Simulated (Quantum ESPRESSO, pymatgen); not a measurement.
**How much do settings move the PBE cell of MnO?**

A determination of MnO (doi:10.2183/pjab.55.43, 1979; from the Crystallography Open Database) has the symmetry Fm-3m by its coordinates and, in the standard setting, a = 4.4460 Å; the temperature isn't stated. Of 5 other database entries left by a screen for date, conditions and known doubts (one for each paper, copies merged, outliers from papers on other subjects dropped), 5 agree within 0.3 % on the edges; their volumes differ by -0.3 to 0.0 %. The database also has entries of this formula in P6_3mc, which weren't examined. The runs start from another database entry of the same phase, not among these (a = 4.4510 Å). The calculations give a static lattice, without the thermal and zero-point expansion that the measured cell holds, so a cell somewhat smaller than measured can be the better one. Measured, MnO is antiferromagnetic below 118 K (arxiv:cond-mat/0308188), and the spin runs start from parallel moments. Before PBE is judged against this, how far do numerical settings move its result?

Method: plane-wave DFT, scalar-relativistic, without spin-orbit coupling; levels PBE, program as each step says, in Quantum ESPRESSO 7.5.

Report form: the programs' logs are mostly left out.

### 1. The starting structure

The structure is cubic, space group Fm-3m (No. 225). Conventional cell: a = 4.451 Å, b = 4.451 Å, c = 4.451 Å, α = 90.00°, β = 90.00°, γ = 90.00°. Mn has 6 O at 2.23 Å nearest. Nearest to O lie 6 Mn at 2.23 Å. Farther neighbours and most contacts between anions are not listed.

### 2. PBE, the base run (Quantum ESPRESSO, GBRV 1.5 ultrasoft)

The work starts with PBE at the base settings of this series. The cutoff is 544 eV.

pw.in

```
&control
  calculation = 'vc-relax'
  pseudo_dir = './'
  outdir = './tmp'
  disk_io = 'none'
  tstress = .true.
  tprnfor = .true.
  forc_conv_thr = 3.89e-04
  etot_conv_thr = 1.0e-4
  nstep = 60
/
&system
  ibrav = 0
  nat = 2
  ntyp = 2
  ecutwfc = 40
  ecutrho = 240
  occupations = 'smearing'
  smearing = 'fd'
  degauss = 0.00367
  nspin = 2
  starting_magnetization(1) = 0.60
/
&electrons
  conv_thr = 1.0e-08
  mixing_beta = 0.4
  electron_maxstep = 120
/
&ions
/
&cell
  press_conv_thr = 0.15
/
ATOMIC_SPECIES
  Mn 54.938 mn_pbe_v1.5.uspp.F.UPF
  O 15.999 o_pbe_v1.2.uspp.F.UPF
CELL_PARAMETERS angstrom
  0.00000000 2.22550000 2.22550000
  2.22550000 0.00000000 2.22550000
  2.22550000 2.22550000 0.00000000
ATOMIC_POSITIONS crystal
  Mn 0.00000000 0.00000000 0.00000000
  O 0.50000000 0.50000000 0.50000000
K_POINTS automatic
  10 10 10 0 0 0
```

Started as:

```console
> OMP_NUM_THREADS=1 mpirun -n 4 pw.x -nk 4 -in pw.in > pw.x.log
```

Wall time 8.5 s (4 MPI ranks of Arm Neoverse V2, shared host); peak memory 0.25 GiB.

Little changed from the start: no atom moved by 0.005 Å and no cell edge by 0.1 %.

Quantum ESPRESSO ends a cell relaxation with one calculation on a basis chosen anew, whose energy isn't comparable with those of the walk. The program keeps the symmetry of the start, so no distortion to lower symmetry was tested.

Conventional cell: a = 4.4510 Å (+0.11 %); volume 11.023 Å³ an atom; total moment 4.80 μB a primitive cell.

PBE: volume error +0.3 %. Part of it may come from the ferromagnetic order that the start imposes.

### 3. PBE, k-mesh 5×5×5

This run takes the base input with another k-mesh, to see whether the cell has converged in Brillouin-zone sampling.

Changes to pw.in since step 2:

```diff
@@ -44,2 +44,2 @@
 K_POINTS automatic
-  10 10 10 0 0 0
+  5 5 5 0 0 0
```

The job ended after 6 s (4 MPI ranks; peak memory 0.24 GiB; 24 s of CPU time).

Conventional cell: a = 4.4713 Å (+0.57 %); volume 11.174 Å³ an atom; total moment 4.90 μB a primitive cell.

PBE, k-mesh 5×5×5: volume error +1.7 %, against +0.3 % for PBE; the edges move by 0.46 % at most.

### 4. PBE, k-mesh 8×8×8

Changes to pw.in since step 3:

```diff
@@ -44,2 +44,2 @@
 K_POINTS automatic
-  5 5 5 0 0 0
+  8 8 8 0 0 0
```

It took 12 s on 4 MPI ranks; peak memory 0.25 GiB; 47 s of CPU time.

Conventional cell: a = 4.4535 Å (+0.17 %); volume 11.042 Å³ an atom; total moment 4.81 μB a primitive cell.

PBE, k-mesh 8×8×8: volume error +0.5 %, against +0.3 % for PBE; the edges move by 0.06 % at most.

### 5. PBE, cutoff 408 eV

This run takes the base input with another plane-wave cutoff, for wavefunctions and density alike. Stress converges more slowly with the basis than energy does, so cells feel a low cutoff first.

Changes to pw.in since step 4:

```diff
@@ -15,4 +15,4 @@
   ntyp = 2
-  ecutwfc = 40
-  ecutrho = 240
+  ecutwfc = 30
+  ecutrho = 180
   occupations = 'smearing'
@@ -44,2 +44,2 @@
 K_POINTS automatic
-  8 8 8 0 0 0
+  10 10 10 0 0 0
```

Elapsed: 16 s, on 4 MPI ranks; peak memory 0.22 GiB.

Conventional cell: a = 4.2985 Å (-3.32 %); volume 9.928 Å³ an atom; total moment 4.45 μB a primitive cell.

The last calculation, on a fresh basis, leaves -16.82 GPa. So large a residue means that the walk and the final basis disagree, and the cell can't be trusted at this setting.

PBE, cutoff 408 eV: volume error -9.6 %, against +0.3 % for PBE; the edges move by 3.43 % at most. The moment changes too, from 4.80 to 4.45 μB, and moment and volume are coupled.

It is left out of the comparison.

### 6. PBE, k-mesh 13×13×13

Changes to pw.in since step 5:

```diff
@@ -15,4 +15,4 @@
   ntyp = 2
-  ecutwfc = 30
-  ecutrho = 180
+  ecutwfc = 40
+  ecutrho = 240
   occupations = 'smearing'
@@ -44,2 +44,2 @@
 K_POINTS automatic
-  10 10 10 0 0 0
+  13 13 13 0 0 0
```

It took 24 s on 4 MPI ranks; peak memory 0.26 GiB; 94 s of CPU time.

Conventional cell: a = 4.4469 Å (+0.02 %); volume 10.992 Å³ an atom; total moment 4.78 μB a primitive cell.

PBE, k-mesh 13×13×13: volume error +0.1 %, against +0.3 % for PBE; the edges move by 0.09 % at most.

### 7. PBE (QE, PseudoDojo)

Quantum ESPRESSO runs PBE again with another set of potentials, PseudoDojo 0.4.1 norm-conserving, and a cutoff of 1143 eV that wasn't tested.

Changes to pw.in since step 6:

```diff
@@ -15,4 +15,4 @@
   ntyp = 2
-  ecutwfc = 40
-  ecutrho = 240
+  ecutwfc = 84
+  ecutrho = 336
   occupations = 'smearing'
@@ -34,4 +34,4 @@
 ATOMIC_SPECIES
-  Mn 54.938 mn_pbe_v1.5.uspp.F.UPF
-  O 15.999 o_pbe_v1.2.uspp.F.UPF
+  Mn 54.938 Mn.upf
+  O 15.999 O.upf
 CELL_PARAMETERS angstrom
@@ -44,2 +44,2 @@
 K_POINTS automatic
-  13 13 13 0 0 0
+  10 10 10 0 0 0
```

Run time: 34 s. Hardware: 4 MPI ranks; peak memory 0.27 GiB.

Conventional cell: a = 4.4371 Å (-0.20 %); volume 10.920 Å³ an atom; total moment 4.82 μB a primitive cell.

PBE (QE, PseudoDojo): volume error -0.6 %, against +0.3 % for PBE; the edges move by 0.31 % at most; the session doesn't test why.

### 8. PBE, smearing 1.5 eV

The next run changes the settings shown in the input.

Changes to pw.in since step 7:

```diff
@@ -9,3 +9,3 @@
   etot_conv_thr = 1.0e-4
-  nstep = 60
+  nstep = 30
 /
@@ -15,7 +15,7 @@
   ntyp = 2
-  ecutwfc = 84
-  ecutrho = 336
+  ecutwfc = 40
+  ecutrho = 240
   occupations = 'smearing'
   smearing = 'fd'
-  degauss = 0.00367
+  degauss = 0.11025
   nspin = 2
@@ -34,4 +34,4 @@
 ATOMIC_SPECIES
-  Mn 54.938 Mn.upf
-  O 15.999 O.upf
+  Mn 54.938 mn_pbe_v1.5.uspp.F.UPF
+  O 15.999 o_pbe_v1.2.uspp.F.UPF
 CELL_PARAMETERS angstrom
```

Elapsed: 16 s, on 4 MPI ranks; peak memory 0.25 GiB; 65 s of CPU time.

The run finished. A setting was moved off its sound value on purpose, so it serves as a test and not as the result.

The fault put into the input: smearing far too wide (width = 1.5).

Cell at the end: a = 4.459 Å, against 4.451 Å for PBE.

A wide smearing empties bonding states and fills antibonding ones, which acts as a hot electron gas and swells the cell. The cure is a width of 0.05 eV or so.

### 9. All runs together

| run | Δa (%) | ΔV (%) | wall time |
| --- | --- | --- | --- |
| PBE | +0.11 | +0.3 | 8.5 s |
| PBE, k-mesh 5×5×5 | +0.57 | +1.7 | 6 s |
| PBE, k-mesh 8×8×8 | +0.17 | +0.5 | 12 s |
| PBE, k-mesh 13×13×13 | +0.02 | +0.1 | 24 s |
| PBE (QE, PseudoDojo) | -0.20 | -0.6 | 34 s |

Quantum ESPRESSO times are on 4 MPI ranks of Arm Neoverse V2, shared host.

### 10. Results

```yaml
measured_volume: 10.985 Å³ an atom
pbe_base_settings: 11.023 Å³ an atom (+0.3 %)
range_over_the_runs_of_the_table: -0.6 to +1.7 %
```

In words: Among the runs of the table, settings and potentials move the PBE volume by 1.4 points at most (PBE, k-mesh 5×5×5) and single edges by 0.46 %, against a volume error of +0.3 % in the base run. A denser mesh moves no edge by more than 0.10 %; the cutoff wasn't tightened in the runs shown. The change in volume isn't small beside the error itself, so the nearness to experiment shouldn't be read finely. With other potentials the volume differs by -0.9 points (PBE (QE, PseudoDojo)); their own cutoffs and meshes weren't tested, so this compares set-ups and not programs. Thermal and zero-point motion add to the measured volume, from a few tenths of a percent in stiff or open networks to a few percent in soft salts, soft metals and crystals of the lightest elements. A static lattice lacks it, so the fair target lies below the measured volume, by an amount that wasn't calculated. The other entries differ from the reference by up to 0.3 % in volume. Measured, MnO is antiferromagnetic below 118 K (arxiv:cond-mat/0308188), so the room-temperature cell is that of the paramagnetic state. The ferromagnetic start is therefore the wrong order, and the errors mix the functional with it. The series held 10 more runs that this account leaves out, of which 1 used unsound settings on purpose and 2 others didn't finish. Their results may lie outside the ranges given here.

[Logs are printed without paths, hosts, clocks, repeated set-up lines and the standing remarks that a program may print on its own settings, such as how far it seeks lower states.]

[Hosts, paths, dates, database ids (printed as entryN), source tags and the programs' standing remarks are cut or masked in the printed files.]

[Quantum ESPRESSO's closing line is left out.]
